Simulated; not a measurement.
## ZrO2 (P2_1/c): how G0W0 depends on its starting point

One-shot GW is not self-consistent; how far does the start matter for ZrO2 (P2_1/c)?

Calculated with an electronic-structure code; G0W0 on several functionals, plane waves, PAW.

### Step 1. Set-up

The structure is monoclinic, space group P2_1/c (No. 14). The conventional cell has a = 5.146 Å, b = 5.208 Å, c = 5.315 Å, α = 90.00°, β = 99.25°, γ = 90.00°. Nearest to Zr lie 7 O at 2.05 to 2.27 Å. Nearest to O lie 3 Zr at 2.05 to 2.16 Å. Nearest to O lie 4 Zr at 2.15 to 2.27 Å. Farther neighbours and most contacts between anions are not listed.

Structure file:

```cif
data_structure
_symmetry_space_group_name_H-M 'P 1'
_symmetry_Int_Tables_number 1
_cell_length_a 5.1462
_cell_length_b 5.2082
_cell_length_c 5.3155
_cell_angle_alpha 90.000
_cell_angle_beta 99.249
_cell_angle_gamma 90.000
_cell_volume 140.62
loop_
_atom_site_label
_atom_site_type_symbol
_atom_site_fract_x
_atom_site_fract_y
_atom_site_fract_z
_atom_site_occupancy
Zr1 Zr 0.27540 0.03950 0.20830 1
Zr2 Zr 0.72460 0.53950 0.29170 1
Zr3 Zr 0.72460 0.96050 0.79170 1
Zr4 Zr 0.27540 0.46050 0.70830 1
O5 O 0.07000 0.33170 0.34470 1
O6 O 0.93000 0.83170 0.15530 1
O7 O 0.93000 0.66830 0.65530 1
O8 O 0.07000 0.16830 0.84470 1
O9 O 0.44960 0.75690 0.47920 1
O10 O 0.55040 0.25690 0.02080 1
O11 O 0.55040 0.24310 0.52080 1
O12 O 0.44960 0.74310 0.97920 1
```

The cell and positions come from the Crystallography Open Database and are kept as given unless a step says otherwise.

### Step 2. G0W0 on PBE

G0W0 replaces the xc potential by the self-energy, built once from these orbitals. Only a window of levels is corrected, while the sums run over the empty bands that the input names. This step takes PAW set soft_1 files.

This step: G0W0 on PBE, plane waves, PAW; PAW set soft_1.

File input.yaml:

```yaml
crystal:
  lattice:
    - [5.1462, 0.0, 0.0]
    - [0.0, 5.2082, 0.0]
    - [-0.8543355407, 0.0, 5.2463940982]
  atoms:
    - { symbol: Zr, position: [0.2754, 0.0395, 0.2083] }
    - { symbol: Zr, position: [0.7246, 0.5395, 0.2917] }
    - { symbol: Zr, position: [0.7246, 0.9605, 0.7917] }
    - { symbol: Zr, position: [0.2754, 0.4605, 0.7083] }
    - { symbol: O, position: [0.07, 0.3317, 0.3447] }
    - { symbol: O, position: [0.93, 0.8317, 0.1553] }
    - { symbol: O, position: [0.93, 0.6683, 0.6553] }
    - { symbol: O, position: [0.07, 0.1683, 0.8447] }
    - { symbol: O, position: [0.4496, 0.7569, 0.4792] }
    - { symbol: O, position: [0.5504, 0.2569, 0.0208] }
    - { symbol: O, position: [0.5504, 0.2431, 0.5208] }
    - { symbol: O, position: [0.4496, 0.7431, 0.9792] }
kpoints:
  mp_grid: { grid: [4, 4, 4] }
hamiltonian:
  xc: pbe
  pseudopotentials: { kind: paw, paw: { folder: soft_1 } }
scf:
  occupations: { method: fixed }
gw:
  n_empty_bands: 358
  ecut_chi: 108
  qp_bands: [v4, c4]
  qp_kpoints: band_edges
  screening: { model: contour_deformation }
```

The run is started by

```console
> dft run input.yaml --threads 3 --pin off --max-ram 92160MiB --backend cuda --events-out ev --progress --plain --runs-dir out --devices 1 --max-vram 13GiB
```

Numbers of over 12 decimals in the logs are rounded to 6 here.

Log:

```text
GPUs: using 1 of 1 available (devices: 1).
Engine: dft, x86_64-unknown-linux-gnu
Pseudopotentials: kind: paw
Pseudopotential: Zr, paw, valence charge 12, recommended cutoff 420 eV (normal), soft_1/Zr.paw
Pseudopotential: O, paw, valence charge 6, recommended cutoff 420 eV (normal), soft_1/O.paw
Functional definition: PBE
  parameter kappa = 0.804
  parameter beta = 0.066725
  exchange = pbe_x(kappa = kappa, mu = beta*pi^2/3)
  correlation = pbe_c(beta = beta)
device memory: the entry about to start is reckoned to put 2.7 GiB on a device that reports 32.5 GiB free (of which the cap on the GPU budget leaves the run 13.0 GiB)
GPU FFT provider: cuFFT
GPU libraries: cuBLAS 13.8.2, cuFFT 12.4.0, cuSOLVER 12.3.4
Crystal: 12 atoms, lattice volume = 140.616 Å³
Basis set: ecut = 420 eV, 2751 PW (Γ)
Bands: 60, of which v1, the nominal top of the filled ones, is band 48 counted from 1 (47 counted from 0)
Symmetry: 4 space group operations
Space group: P21/c (ITA 14), of the structure as read, at distance tolerance 5.2e-5 Å
k-points: 30 of 64
Non-local potential: Zr, projectors of the file, l = 0: 3, l = 1: 2, l = 2: 2, l = 3: 1
Non-local potential: O, projectors of the file, l = 0: 2, l = 1: 2, l = 2: 1
PAW form: soft (Blöchl's): semilocal exchange-correlation on the pseudo side does not see the compensation charge
PAW one-centre angular grid: Zr, 590 points (default); XC on 64 Gauss nodes
PAW one-centre angular grid: O, 110 points (default); XC on 64 Gauss nodes
Initial density: superposition of atomic densities (chi_scale 0.1, normalization cell, long waves kept (reshape's long-wave potential 0.02 eV rms))
Initial wavefunctions: pseudopotential atomic-orbital guess
GPU buffer pool allocated for 46656 grid points (all kernels)
GPU transforms: local potential and band sums: pruned to the plane-wave sphere, on 36×36×36
Functional: x = pbe(κ = 0.804, μ = 0.219515), c = pbe(β = 0.066725)
SCF iter   1: F=—  HF=-21296.696023 eV  |F-HF|=—  |Δ(HF+E_count)|=         —  Δρ=5.71e-2  dr2=4.53e0  ethr=3.10e-3  ⟨swp⟩=4.4  Hψ=6107  notcnv=0  defer=237
preconditioner: auto → Resta (q_TF=auto, 2.560 Å⁻¹)  ε∞=4.0  [insulator: Δε(μ)=3.741 eV  Ē_g=16.859 eV  n_scr=34 (ndim 8)  ℏωp=29.4 eV  f_vac=0.000  ε∞_Penn≈4.0]
SCF iter   2: F=—  HF=-21296.262210 eV  |F-HF|=—  |Δ(HF+E_count)|=   4.34e-1  Δρ=3.30e-2  dr2=1.25e0  ethr=3.10e-3  ⟨swp⟩=2.1  Hψ=2808  notcnv=0  defer=283
SCF iter   3: F=—  HF=-21296.242068 eV  |F-HF|=—  |Δ(HF+E_count)|=   2.01e-2  Δρ=1.57e-2  dr2=4.24e-1  ethr=1.30e-3  ⟨swp⟩=2.0  Hψ=2414  notcnv=0  defer=284
SCF iter   4: F=—  HF=-21296.197583 eV  |F-HF|=—  |Δ(HF+E_count)|=   4.45e-2  Δρ=3.52e-3  dr2=1.52e-2  ethr=4.42e-4  ⟨swp⟩=2.0  Hψ=2964  notcnv=0  defer=299
SCF iter   5: F=—  HF=-21296.211769 eV  |F-HF|=—  |Δ(HF+E_count)|=   1.42e-2  Δρ=2.44e-3  dr2=6.93e-3  ethr=1.58e-5  ⟨swp⟩=2.9  Hψ=2692  notcnv=0  defer=300
SCF iter   6: F=—  HF=-21296.211136 eV  |F-HF|=—  |Δ(HF+E_count)|=   6.33e-4  Δρ=5.41e-4  dr2=3.75e-4  ethr=7.22e-6  ⟨swp⟩=2.0  Hψ=2640  notcnv=0  defer=300
SCF iter   7: F=—  HF=-21296.211638 eV  |F-HF|=—  |Δ(HF+E_count)|=   5.01e-4  Δρ=1.11e-4  dr2=1.56e-5  ethr=3.90e-7  ⟨swp⟩=2.3  Hψ=2709  notcnv=0  defer=300
SCF iter   8: F=—  HF=-21296.211660 eV  |F-HF|=—  |Δ(HF+E_count)|=   2.23e-5  Δρ=2.20e-5  dr2=6.83e-7  ethr=1.63e-8  ⟨swp⟩=2.1  Hψ=2747  notcnv=0  defer=185
SCF iter   9: F=-21296.211661 eV  HF=-21296.211661 eV  |F-HF|=1.73e-8  |Δ(HF+E_count)|=   1.25e-6  Δρ=4.58e-6  dr2=2.59e-8  ethr=1.04e-10  ⟨swp⟩=12.4  Hψ=7645  notcnv=0
SCF 1 converged in 9 iterations: F = -21296.211661 eV  dr2 = 2.59e-8
  greatest PAW one-centre occupation: 0.997 electrons in one spin orbital (limit 2), on the Zr atom at site 2 (counted from 0), in its partial waves of l = 0
device memory: the entry about to start is reckoned to put 2.6 GiB (of the 3.0 GiB reckoned in all, the device holds 0.4 GiB already) on a device that reports 35.0 GiB free (of which the cap on the GPU budget leaves the run 12.7 GiB)
NSCF: frozen V_eff on 30 k-points, pencils in batches of 32, up to order 240
the band table was solved once the SCF had ended and its energy, with any forces and stress, was formed, with the checks that follow a solve (6638 applications of the Hamiltonian). They found nothing against the state; the energy, forces and stress were not computed again (output.eigenvalues in the input reference)
device memory: the entry about to start is reckoned to put 5.0 GiB on a device that reports 38.9 GiB free (of which the cap on the GPU budget leaves the run 13.0 GiB)
NSCF: frozen V_eff on 30 k-points
G₀W₀ screening: q 1/30
[... further progress lines ...]
device memory: the entry about to start is reckoned to put 0.7 GiB on a device that reports 35.7 GiB free (of which the cap on the GPU budget leaves the run 13.0 GiB)
NSCF: frozen V_eff on 1 k-points
device memory: the entry about to start is reckoned to put 0.7 GiB on a device that reports 35.7 GiB free (of which the cap on the GPU budget leaves the run 13.0 GiB)
NSCF: frozen V_eff on 1 k-points
SCF converged after 9 iterations
Free energy (F): -21296.211661 eV
Harris-Foulkes:  -21296.211661 eV  (|F-HF|=1.73e-8)
Internal energy: -21296.211661 eV  (E = F + TS)
E sigma→0 (E₀):  -21296.211661 eV
Fermi energy:    10.461781 eV
--- Per-component energies (eV) ---
  E_band       = -365.595193
  E_kinetic    = 2625.155557
  E_local      = -4966.003226  (includes V_loc(G=0)·N_el)
  E_nonlocal   = 705.911309
  E_hartree    = 1732.316232
  E_xc         = -1200.602670
  E_vxc        = -1473.833864  (∫ρ·V_xc dr)
  E_paw        = -13155.150973  (= ΣΔE_a)
  E_vpaw       = -721.467477  (= ΣTr[D̂ρ^β])
  E_aug_tail   = 0.006132  (compensation charges beyond the density's cutoff)
  E_ewald      = -7037.844022
  E_smearing   = -0.000000  (= −TS)
  E_closure    = 0.000000  (closes the sum)
  Σ components = -21296.211661   (vs F -21296.211661, Δ=0.00e0)
--- Band table (eV; the first three rows and the last of 30) ---
  k-point 0: bands = [... 44 lower, 9.8780, 9.9885, 10.2781, 10.4618, 14.5275, 14.8675, 15.1671, 15.4393, ... 8 higher]
  k-point 1: bands = [... 44 lower, 9.8417, 9.9321, 10.1104, 10.2337, 14.6009, 14.8897, 14.9372, 15.3152, ... 8 higher]
  k-point 2: bands = [... 44 lower, 9.7559, 9.7559, 10.0186, 10.0186, 14.7688, 14.7688, 15.0243, 15.0243, ... 8 higher]
  k-point 29: bands = [... 44 lower, 9.4772, 9.4772, 9.7870, 9.7870, 14.6255, 14.6255, 15.1447, 15.1447, ... 8 higher]
--- G₀W₀: contour deformation, 6 samples at zero and on the imaginary axis and 1 off it, 64 q-points, 358 empty bands' worth ---
  eigenvalues of the whole cell's RPA ε∞ on this k-mesh (on a slab, of 1 + 4πα/V) = 4.7453, 5.1995, 5.2000; static W/v taken at q = 0 is 0.198154
  gw.qp_kpoints: band_edges: 25 of 30 stored k-points solved, in 1 pass; an edge of the gap read off the rows below is read off those points alone
    valence top: of the k-points left out ik 17 came nearest to being solved in a further pass, in band 47 (counted from 1, as in the quasiparticle table): it holds the edge there only if its correction is more favourable than any solved in that band by at least 0.549 eV; those differ by 0.081 eV
    conduction bottom: of the k-points left out ik 28 came nearest to being solved in a further pass, in band 49 (counted from 1, as in the quasiparticle table): it holds the edge there only if its correction is more favourable than any solved in that band by at least 0.517 eV; those differ by 0.145 eV
    ik  band        ε_KS         Σx   Σc(E_QP)       V_xc       Z   E_QP_lin       E_QP  E_QP is
     0    45      9.8780   -25.6710     4.5748   -20.6469  0.7564     9.4262     9.4288  root
     0    46      9.9885   -26.3085     4.5899   -21.2845  0.7625     9.5521     9.5543  root
     0    47     10.2781   -26.3860     4.6298   -21.3408  0.7609     9.8607     9.8627  root
     0    48     10.4618   -25.7763     4.7233   -20.6171  0.7505    10.0235    10.0259  root
     0    49     14.5275   -10.2226    -5.0489   -16.2239  0.8065    15.4895    15.4800  root
     0    50     14.8675   -10.9812    -5.4070   -17.4989  0.7986    15.9928    15.9782  root
     0    51     15.1671   -11.2749    -5.1188   -17.4652  0.7949    16.2523    16.2386  root
     0    52     15.4393   -11.2875    -5.5063   -17.9364  0.7886    16.5994    16.5819  root
     1    45      9.8417   -25.4814     4.6834   -20.2881  0.7531     9.3283     9.3318  root
     1    46      9.9321   -26.4288     4.6303   -21.3563  0.7628     9.4876     9.4898  root
     1    47     10.1104   -26.1455     4.6461   -21.0608  0.7587     9.6694     9.6718  root
     1    48     10.2337   -25.5003     4.6797   -20.3607  0.7512     9.7711     9.7739  root
     1    49     14.6009   -10.7354    -4.9905   -16.7176  0.8031    15.6030    15.5925  root
     1    50     14.8897   -11.1190    -5.3739   -17.6067  0.7973    16.0183    16.0035  root
     1    51     14.9372   -11.4337    -5.0236   -17.5285  0.7951    16.0216    16.0085  root
     1    52     15.3152   -11.4441    -5.4589   -18.0553  0.7894    16.4846    16.4673  root
     2    45      9.7559   -26.3629     4.6840   -21.2098  0.7614     9.2843     9.2869  root
     2    46      9.7559   -26.3629     4.6840   -21.2098  0.7614     9.2843     9.2869  root
     2    47     10.0186   -25.6526     4.6705   -20.5056  0.7541     9.5391     9.5421  root
     2    48     10.0186   -25.6526     4.6705   -20.5056  0.7541     9.5391     9.5421  root
     2    49     14.7688   -11.4780    -4.9196   -17.4487  0.7966    15.8321    15.8199  root
     2    50     14.7688   -11.4780    -4.9196   -17.4487  0.7966    15.8321    15.8199  root
     2    51     15.0243   -11.2178    -5.3841   -17.7246  0.7948    16.1623    16.1470  root
     2    52     15.0243   -11.2178    -5.3841   -17.7246  0.7948    16.1623    16.1470  root
[...]
29    45      9.4772   -25.4427     4.5572   -20.3790  0.7576     8.9674     8.9707  root
    29    46      9.4772   -25.4427     4.5572   -20.3790  0.7576     8.9674     8.9707  root
    29    47      9.7870   -25.9167     4.6916   -20.7292  0.7570     9.2878     9.2910  root
    29    48      9.7870   -25.9167     4.6916   -20.7292  0.7570     9.2878     9.2910  root
    29    49     14.6255   -11.1586    -4.8801   -17.0481  0.7994    15.6458    15.6349  root
    29    50     14.6255   -11.1586    -4.8801   -17.0481  0.7994    15.6458    15.6349  root
    29    51     15.1447   -11.0425    -5.2053   -17.3201  0.7977    16.2304    16.2170  root
    29    52     15.1447   -11.0425    -5.2053   -17.3201  0.7977    16.2304    16.2170  root
```

The job ended after 78 s (1 × NVIDIA H100 80GB HBM3 (shared by 6 runs) with 3 threads of AMD EPYC 7R13 (Zen 3), shared host; peak memory 2.2 GiB).

This step gave:

| Property | Result |
| --- | --- |
| bands summed | 406 |
| RPA ε∞ on this mesh (eigenvalues) | 4.745, 5.199, 5.200 |
| plane waves in the screening matrix | 363 |
| q-points in the mesh | 64 |
| G0W0 gap on the mesh | 5.138 eV |
| k of the valence top | 0, 0, 0 |
| k of the conduction bottom | -0.5, 0, 0 |
| starting gap on the mesh | 3.712 eV |
| Z at the valence top | 0.7505 |
| Z at the conduction bottom | 0.8041 |
| least direct G0W0 gap on the computed points | 5.223 eV |

The gap on the mesh goes from 3.71 eV to 5.14 eV, a correction of +1.43 eV. Between the two edge states, bare exchange in place of the xc potential would open the gap by 10.97 eV, and correlation takes back 9.55 eV.

(Continued in part 2 of 2.)

[Paths, hosts, dates, memory and timing lines, banners, echoed tables and standing remarks are left out of the program output.]

[Logs are printed without paths, hosts, clocks, repeated set-up lines and the standing remarks that a program may print on its own settings, such as how far it seeks lower states.]

[Runs of the session that timed out or met a known fault of the program may be left out.]

[Cells called generated may have been cut or substituted from an entry of the Crystallography Open Database or the Materials Project.]

[Hosts, paths, dates, database ids (printed as entryN), source tags and the programs' standing remarks are cut or masked in the printed files.]
